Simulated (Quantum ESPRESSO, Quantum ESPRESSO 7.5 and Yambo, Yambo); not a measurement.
# Quasiparticle gap of InSe (GaSe-type monolayer) in Yambo

How does a plane-wave GW calculation on InSe (GaSe-type monolayer) run from the first input to the gap?

Calculated with Quantum ESPRESSO 7.5 and Yambo 5.3.0; PBE and many-body steps on it, plane waves.

**The experiments to reproduce.**

- Gap 2.84 ± 0.05 eV: optical, A exciton (c-v at Gamma) from PL; photoluminescence; 300 K; monolayer (exfoliated monolayer) (“Indirect to direct gap crossover in two-dimensional InSe revealed by ARPES”, 2019, arxiv:1901.06943).

## 1. The starting structure

The cell holds 4 atoms: 2 In and 2 Se. Cell: a = 4.088 Å, b = 4.088 Å, c = 19.000 Å, α = 90.0°, β = 90.0°, γ = 120.0°. Vacuum lies along c.

The structure was relaxed with PBE. The runs that relaxed it are not among those shown.

## 2. Ground state

This step: Quantum ESPRESSO 7.5; DFT, PBE, plane waves, norm-conserving pseudopotentials.

The ground-state density comes first.

Input file pw.in:

```
&control
  calculation = 'scf'
  prefix = 'x'
  outdir = 'o'
  pseudo_dir = 'pseudo'
/
&system
  ibrav = 0
  nat = 4
  ntyp = 2
  ecutwfc = 104.0
  nbnd = 51
  force_symmorphic = .true.
/
&electrons
  conv_thr = 1e-10
  electron_maxstep = 80
  mixing_beta = 0.5
/
ATOMIC_SPECIES
  In 114.82 In.upf
  Se 78.971 Se.upf
CELL_PARAMETERS angstrom
  4.0881430588 -0.0000000002 0.0000000000
  -2.0440715292 3.5404357433 0.0000000000
  0.0000000000 0.0000000000 19.0000000000
ATOMIC_POSITIONS crystal
  In 0.3333333333 0.6666666667 0.5743530477
  In 0.3333333333 0.6666666667 0.4256469523
  Se 0.6666666667 0.3333333333 0.6413632745
  Se 0.6666666667 0.3333333333 0.3586367255
K_POINTS automatic
  9 9 1 0 0 0
```

The run is started by

```bash
OMP_NUM_THREADS=1 mpirun -n 8 pw.x -nk 8 -in pw.in > pw.out
```

Output:

```text
Program PWSCF v.7.5 starts

     This program is part of the open-source Quantum ESPRESSO suite
     for quantum simulation of materials; please cite
         "P. Giannozzi et al., J. Phys.:Condens. Matter 21 395502 (2009);
         "P. Giannozzi et al., J. Phys.:Condens. Matter 29 465901 (2017);
         "P. Giannozzi et al., J. Chem. Phys. 152 154105 (2020);
     in publications or presentations arising from this work. More details at
     Message from routine setup:
     using ibrav=0 with symmetry is DISCOURAGED, use correct ibrav instead

     G-vector sticks info

     bravais-lattice index     =            0
     lattice parameter (alat)  =       7.7255  a.u.
     unit-cell volume          =    1855.8078 (a.u.)^3
     number of atoms/cell      =            4
     number of atomic types    =            2
     number of electrons       =        90.00
     number of Kohn-Sham states=           51
     kinetic-energy cutoff     =     104.0000  Ry
     charge density cutoff     =     416.0000  Ry
     scf convergence threshold =      1.0E-10
     mixing beta               =       0.5000
     number of iterations used =            8  plain     mixing
     Exchange-correlation= PBE
                           (   1   4   3   4   0   0   0)

     celldm(1)=   7.725471  celldm(2)=   0.000000  celldm(3)=   0.000000
     celldm(4)=   0.000000  celldm(5)=   0.000000  celldm(6)=   0.000000

     crystal axes: (cart. coord. in units of alat)
               a(1) = (   1.000000  -0.000000   0.000000 )
               a(2) = (  -0.500000   0.866025   0.000000 )
               a(3) = (   0.000000   0.000000   4.647587 )

     reciprocal axes: (cart. coord. in units 2 pi/alat)
               b(1) = (  1.000000  0.577350 -0.000000 )
               b(2) = (  0.000000  1.154701 -0.000000 )
               b(3) = ( -0.000000 -0.000000  0.215165 )
     Pseudo is Norm-conserving + core correction, Zval = 21.0
     Generated using ONCVPSP code by D. R. Hamann
     Using radial grid of 1964 points,  6 beta functions with:
     Pseudo is Norm-conserving + core correction, Zval = 24.0
     Generated using ONCVPSP code by D. R. Hamann
     Using radial grid of 1214 points,  6 beta functions with:
     In               21.00   114.82000     In( 1.00)
     Se               24.00    78.97100     Se( 1.00)

     12 Sym. Ops. (no inversion) found

   Cartesian axes

     site n.     atom                  positions (alat units)
         1        In     tau(   1) = (  -0.0000000   0.5773503   2.6693557  )
         2        In     tau(   2) = (  -0.0000000   0.5773503   1.9782312  )
         3        Se     tau(   3) = (   0.5000000   0.2886751   2.9807915  )
         4        Se     tau(   4) = (   0.5000000   0.2886751   1.6667953  )

     number of k points=    12
                       cart. coord. in units 2pi/alat
        k(    1) = (   0.0000000   0.0000000   0.0000000), wk =   0.0246914
        k(    2) = (   0.0000000   0.1283001   0.0000000), wk =   0.1481481
        k(    3) = (   0.0000000   0.2566001   0.0000000), wk =   0.1481481
        k(    4) = (   0.0000000   0.3849002   0.0000000), wk =   0.1481481
        k(    5) = (   0.0000000   0.5132002   0.0000000), wk =   0.1481481
        k(    6) = (   0.1111111   0.1924501   0.0000000), wk =   0.1481481
        k(    7) = (   0.1111111   0.3207501   0.0000000), wk =   0.2962963
        k(    8) = (   0.1111111   0.4490502   0.0000000), wk =   0.2962963
        k(    9) = (   0.1111111   0.5773503   0.0000000), wk =   0.1481481
        k(   10) = (   0.2222222   0.3849002   0.0000000), wk =   0.1481481
        k(   11) = (   0.2222222   0.5132002   0.0000000), wk =   0.2962963
        k(   12) = (   0.3333333   0.5773503   0.0000000), wk =   0.0493827

     Dense  grid:   265847 G-vectors     FFT dimensions: (  54,  54, 240)

     Initial potential from superposition of free atoms

     starting charge      89.9921, renormalised to      90.0000
     Starting wfcs are   52 randomized atomic wfcs

     per-process dynamical memory:   233.4 Mb

     Self-consistent Calculation

     iteration #  1     ecut=   104.00 Ry     beta= 0.50

     Threshold (ethr) on eigenvalues was too large:
     Diagonalizing with lowered threshold

     total energy              =   -2150.93649451 Ry
     estimated scf accuracy    <       0.14787871 Ry

     iteration #  2     ecut=   104.00 Ry     beta= 0.50

     total energy              =   -2150.94911324 Ry
     estimated scf accuracy    <       0.15463324 Ry

     iteration #  3     ecut=   104.00 Ry     beta= 0.50

     total energy              =   -2150.98030842 Ry
     estimated scf accuracy    <       0.01341324 Ry

     iteration #  4     ecut=   104.00 Ry     beta= 0.50

     total energy              =   -2150.98188416 Ry
     estimated scf accuracy    <       0.00077389 Ry

     iteration #  5     ecut=   104.00 Ry     beta= 0.50

     total energy              =   -2150.98194049 Ry
     estimated scf accuracy    <       0.00005490 Ry

     iteration #  6     ecut=   104.00 Ry     beta= 0.50

     total energy              =   -2150.98194999 Ry
     estimated scf accuracy    <       0.00000209 Ry

     iteration #  7     ecut=   104.00 Ry     beta= 0.50

     total energy              =   -2150.98195034 Ry
     estimated scf accuracy    <       0.00000022 Ry

     iteration #  8     ecut=   104.00 Ry     beta= 0.50

     total energy              =   -2150.98195041 Ry
     estimated scf accuracy    <       0.00000003 Ry

     iteration #  9     ecut=   104.00 Ry     beta= 0.50

     total energy              =   -2150.98195041 Ry
     estimated scf accuracy    <          5.9E-10 Ry

     iteration # 10     ecut=   104.00 Ry     beta= 0.50

     total energy              =   -2150.98195041 Ry
     estimated scf accuracy    <          1.6E-10 Ry

     iteration # 11     ecut=   104.00 Ry     beta= 0.50

     End of self-consistent calculation

          k = 0.0000 0.0000 0.0000 ( 33321 PWs)   bands (ev):

  -206.9682-206.9682-146.4599-146.4599-146.4599-146.4599-146.4154-146.4154
  -114.6454-114.6441 -73.1301 -73.1301 -73.1285 -73.1285 -73.1046 -73.0846
   -46.6416 -46.6416 -46.6416 -46.6416 -46.5982 -46.5982 -46.5982 -46.5982
   -46.5832 -46.5832 -13.9581 -13.7851 -13.7851 -13.7085 -13.7085 -13.7018
   -13.7018 -13.5410 -13.5410 -13.5069 -12.3680 -12.2495  -5.1580  -2.9112
    -0.4973  -0.4973  -0.4250  -0.4250   0.0337   1.4910   2.7064   4.9689
     4.9689   5.1706   5.5592

          k = 0.0000 0.1283 0.0000 ( 33301 PWs)   bands (ev):

  -206.9682-206.9682-146.4599-146.4599-146.4599-146.4599-146.4154-146.4154
  -114.6454-114.6441 -73.1301 -73.1301 -73.1286 -73.1285 -73.1046 -73.0846
   -46.6416 -46.6416 -46.6416 -46.6416 -46.5983 -46.5983 -46.5982 -46.5982
   -46.5832 -46.5832 -13.9575 -13.8186 -13.7837 -13.7472 -13.7046 -13.7011
   -13.6964 -13.5634 -13.5419 -13.4744 -12.2579 -12.1451  -5.1076  -2.9722
    -1.1195  -0.9972  -0.6378  -0.5494   0.0975   2.0506   3.2708   4.3874
     5.0875   5.3350   5.5108

          k = 0.0000 0.2566 0.0000 ( 33270 PWs)   bands (ev):

  -206.9682-206.9682-146.4599-146.4599-146.4599-146.4599-146.4154-146.4154
  -114.6454-114.6441 -73.1301 -73.1301 -73.1286 -73.1286 -73.1046 -73.0846
   -46.6416 -46.6416 -46.6415 -46.6415 -46.5983 -46.5983 -46.5982 -46.5982
   -46.5831 -46.5831 -13.9665 -13.8797 -13.8295 -13.7819 -13.7115 -13.6823
   -13.6807 -13.5807 -13.5441 -13.4364 -11.9767 -11.8775  -5.0329  -3.3576
    -2.0365  -1.5669  -0.9571  -0.8354   0.0525   2.6078   3.0993   4.6212
     4.9705   5.2614   5.7235

          k = 0.0000 0.3849 0.0000 ( 33214 PWs)   bands (ev):

     [... further k-points ...]

     highest occupied, lowest unoccupied level (ev):     0.0975    1.4910

!    total energy              =   -2150.98195041 Ry
     estimated scf accuracy    <          4.6E-11 Ry

     The total energy is the sum of the following terms:
     one-electron contribution =   -6037.24062390 Ry
     hartree contribution      =    2941.32509888 Ry
     xc contribution           =    -227.59278982 Ry
     ewald contribution        =    1172.52636443 Ry

     convergence has been achieved in  11 iterations

     XML data file, charge density, pseudopotentials, collected wavefunctions

=------------------------------------------------------------------------------=
   JOB DONE.
=------------------------------------------------------------------------------=
```

It took 99 s on 8 MPI ranks of Arm Neoverse V2, shared host; peak memory 2.9 GiB; 12 min of CPU time.

This step gave:

- total energy: -29265.6003 eV
- gap: 1.393 eV
- k of the valence top: 0, 0.1111, 0
- k of the conduction bottom: 0, 0, 0
- least direct gap: 1.457 eV

The gap is indirect, with the least direct gap 0.06 eV higher.

## 3. Bands along the symmetry lines

Levels along a band path, at the cheap level, show where the edges lie and whether the meshes to come will hold them.

Input file pw.in:

```
&control
  calculation = 'bands'
  prefix = 'x'
  outdir = 'o'
  pseudo_dir = 'pseudo'
/
&system
  ibrav = 0
  nat = 4
  ntyp = 2
  ecutwfc = 104.0
  nbnd = 51
  force_symmorphic = .true.
/
&electrons
  conv_thr = 1e-9
  electron_maxstep = 80
  diago_full_acc = .true.
  diago_thr_init = 5e-6
/
ATOMIC_SPECIES
  In 114.82 In.upf
  Se 78.971 Se.upf
CELL_PARAMETERS angstrom
  4.0881430588 -0.0000000002 0.0000000000
  -2.0440715292 3.5404357433 0.0000000000
  0.0000000000 0.0000000000 19.0000000000
ATOMIC_POSITIONS crystal
  In 0.3333333333 0.6666666667 0.5743530477
  In 0.3333333333 0.6666666667 0.4256469523
  Se 0.6666666667 0.3333333333 0.6413632745
  Se 0.6666666667 0.3333333333 0.3586367255
K_POINTS crystal
  25
  0.00000000 0.00000000 0.00000000 1
  0.06250000 0.00000000 0.00000000 1
  0.12500000 0.00000000 0.00000000 1
  0.18750000 0.00000000 0.00000000 1
  0.25000000 0.00000000 0.00000000 1
  0.31250000 0.00000000 0.00000000 1
  0.37500000 0.00000000 0.00000000 1
  0.43750000 0.00000000 0.00000000 1
  0.50000000 0.00000000 0.00000000 1
  0.47916667 0.04166667 0.00000000 1
  0.45833333 0.08333333 0.00000000 1
  0.43750000 0.12500000 0.00000000 1
  0.41666666 0.16666666 0.00000000 1
  0.39583333 0.20833333 0.00000000 1
  0.37500000 0.25000000 0.00000000 1
  0.35416666 0.29166666 0.00000000 1
  0.33333333 0.33333333 0.00000000 1
  0.29166666 0.29166666 0.00000000 1
  0.25000000 0.25000000 0.00000000 1
  0.20833333 0.20833333 0.00000000 1
  0.16666666 0.16666666 0.00000000 1
  0.12500000 0.12500000 0.00000000 1
  0.08333333 0.08333333 0.00000000 1
  0.04166667 0.04166667 0.00000000 1
  0.00000000 0.00000000 0.00000000 1
```

Output:

```text
[banner, memory and clock lines left out]
Program PWSCF v.7.5 starts

     Atomic positions and unit cell read from directory:
     o/x.save/

     Message from routine setup:
     using ibrav=0 with symmetry is DISCOURAGED, use correct ibrav instead

     G-vector sticks info

     bravais-lattice index     =            0
     lattice parameter (alat)  =       7.7255  a.u.
     unit-cell volume          =    1855.8078 (a.u.)^3
     number of atoms/cell      =            4
     number of atomic types    =            2
     number of electrons       =        90.00
     number of Kohn-Sham states=           51
     kinetic-energy cutoff     =     104.0000  Ry
     charge density cutoff     =     416.0000  Ry
     Exchange-correlation= PBE
                           (   1   4   3   4   0   0   0)

     celldm(1)=   7.725471  celldm(2)=   0.000000  celldm(3)=   0.000000
     celldm(4)=   0.000000  celldm(5)=   0.000000  celldm(6)=   0.000000

     crystal axes: (cart. coord. in units of alat)
               a(1) = (   1.000000  -0.000000   0.000000 )
               a(2) = (  -0.500000   0.866025   0.000000 )
               a(3) = (   0.000000   0.000000   4.647587 )

     reciprocal axes: (cart. coord. in units 2 pi/alat)
               b(1) = (  1.000000  0.577350 -0.000000 )
               b(2) = (  0.000000  1.154701 -0.000000 )
               b(3) = ( -0.000000 -0.000000  0.215165 )
     Pseudo is Norm-conserving + core correction, Zval = 21.0
     Generated using ONCVPSP code by D. R. Hamann
     Using radial grid of 1964 points,  6 beta functions with:
     Pseudo is Norm-conserving + core correction, Zval = 24.0
     Generated using ONCVPSP code by D. R. Hamann
     Using radial grid of 1214 points,  6 beta functions with:
     In               21.00   114.82000     In( 1.00)
     Se               24.00    78.97100     Se( 1.00)

     12 Sym. Ops. (no inversion) found

   Cartesian axes

     site n.     atom                  positions (alat units)
         1        In     tau(   1) = (  -0.0000000   0.5773503   2.6693557  )
         2        In     tau(   2) = (  -0.0000000   0.5773503   1.9782312  )
         3        Se     tau(   3) = (   0.5000000   0.2886751   2.9807915  )
         4        Se     tau(   4) = (   0.5000000   0.2886751   1.6667953  )

     number of k points=    25
                       cart. coord. in units 2pi/alat
        k(    1) = (   0.0000000   0.0000000   0.0000000), wk =   0.0800000
        k(    2) = (   0.0625000   0.0360844   0.0000000), wk =   0.0800000
        k(    3) = (   0.1250000   0.0721688   0.0000000), wk =   0.0800000
[...]
[... 13 further rows ...]
        k(   24) = (   0.0416667   0.0721688   0.0000000), wk =   0.0800000
        k(   25) = (   0.0000000   0.0000000   0.0000000), wk =   0.0800000

     Dense  grid:   265847 G-vectors     FFT dimensions: (  54,  54, 240)

     The potential is recalculated from file :
     o/x.save/charge-density

     Starting wfcs are   52 randomized atomic wfcs

     Band Structure Calculation

     End of band structure calculation

          k = 0.0000 0.0000 0.0000 ( 33321 PWs)   bands (ev):

  -206.9681-206.9681-146.4599-146.4599-146.4599-146.4599-146.4154-146.4154
  -114.6453-114.6441 -73.1300 -73.1300 -73.1285 -73.1285 -73.1046 -73.0845
   -46.6416 -46.6416 -46.6416 -46.6416 -46.5982 -46.5982 -46.5982 -46.5982
   -46.5832 -46.5832 -13.9580 -13.7851 -13.7851 -13.7084 -13.7084 -13.7017
   -13.7017 -13.5410 -13.5410 -13.5068 -12.3680 -12.2495  -5.1579  -2.9112
[...]
4.9689   5.1706   5.5592

          k = 0.0625 0.0361 0.0000 ( 33331 PWs)   bands (ev):

  -206.9681-206.9681-146.4599-146.4599-146.4599-146.4599-146.4154-146.4154
  -114.6453-114.6441 -73.1300 -73.1300 -73.1285 -73.1285 -73.1046 -73.0845
[...]
5.0109   5.2358   5.5719

          k = 0.1250 0.0722 0.0000 ( 33305 PWs)   bands (ev):

  -206.9681-206.9681-146.4599-146.4599-146.4599-146.4599-146.4154-146.4154
  -114.6453-114.6441 -73.1300 -73.1300 -73.1285 -73.1285 -73.1046 -73.0845
[...]
5.1127   5.3710   5.4586

[...]
k = 0.0417 0.0722 0.0000 ( 33321 PWs)   bands (ev):

  -206.9681-206.9681-146.4599-146.4599-146.4599-146.4599-146.4154-146.4154
  -114.6453-114.6441 -73.1300 -73.1300 -73.1285 -73.1285 -73.1046 -73.0845
[...]
5.0234   5.2530   5.5719

          k = 0.0000 0.0000 0.0000 ( 33321 PWs)   bands (ev):

  -206.9681-206.9681-146.4599-146.4599-146.4599-146.4599-146.4154-146.4154
  -114.6453-114.6441 -73.1300 -73.1300 -73.1285 -73.1285 -73.1046 -73.0845
[...]
-13.7017 -13.5410 -13.5410 -13.5068 -12.3680 -12.2495  -5.1579  -2.9112
    -0.4973  -0.4973  -0.4250  -0.4250   0.0337   1.4910   2.7064   4.9689
     4.9689   5.1706   5.5592

     XML data file, pseudopotentials, collected wavefunctions
```

Wall time 41 s (8 MPI ranks); peak memory 2.5 GiB; 5.2 min of CPU time.

Numbers from this step:

```
gap                        : 1.386 eV
k of the valence top       : 0.0833, 0.0833, 0
k of the conduction bottom : 0, 0, 0
least direct gap           : 1.457 eV
```

The gap is 1.386 eV, −0.008 eV from the run before at this level.

The electronic bands at the labelled points (eV, zero at the top of the highest filled band):

```csv
point,band 42,band 43,band 44,band 45,band 46,band 47,band 48,band 49
Γ,-0.60,-0.53,-0.53,-0.07,1.39,2.60,4.86,4.86
halfway,-1.72,-1.15,-1.02,-0.10,2.54,2.82,4.64,4.75
M,-1.59,-1.54,-1.42,-0.92,2.16,2.26,4.16,4.45
halfway,-2.21,-1.89,-1.36,-0.94,2.66,2.66,4.27,4.78
K,-2.74,-1.73,-1.28,-1.08,2.59,2.94,4.01,5.05
halfway,-1.65,-1.65,-1.44,-0.15,2.83,3.25,4.20,5.04
Γ,-0.60,-0.53,-0.53,-0.07,1.39,2.60,4.86,4.86
```

[end of part 1 of 3]

[Paths, hosts, dates, memory and timing lines, banners, echoed tables and standing remarks are left out of the program output.]

[Logs are printed without paths, hosts, clocks, repeated set-up lines and the standing remarks that a program may print on its own settings, such as how far it seeks lower states.]

[Runs of the session that timed out or met a known fault of the program may be left out.]

[Hosts, paths, dates, database ids (printed as entryN), source tags and the programs' standing remarks are cut or masked in the printed files.]
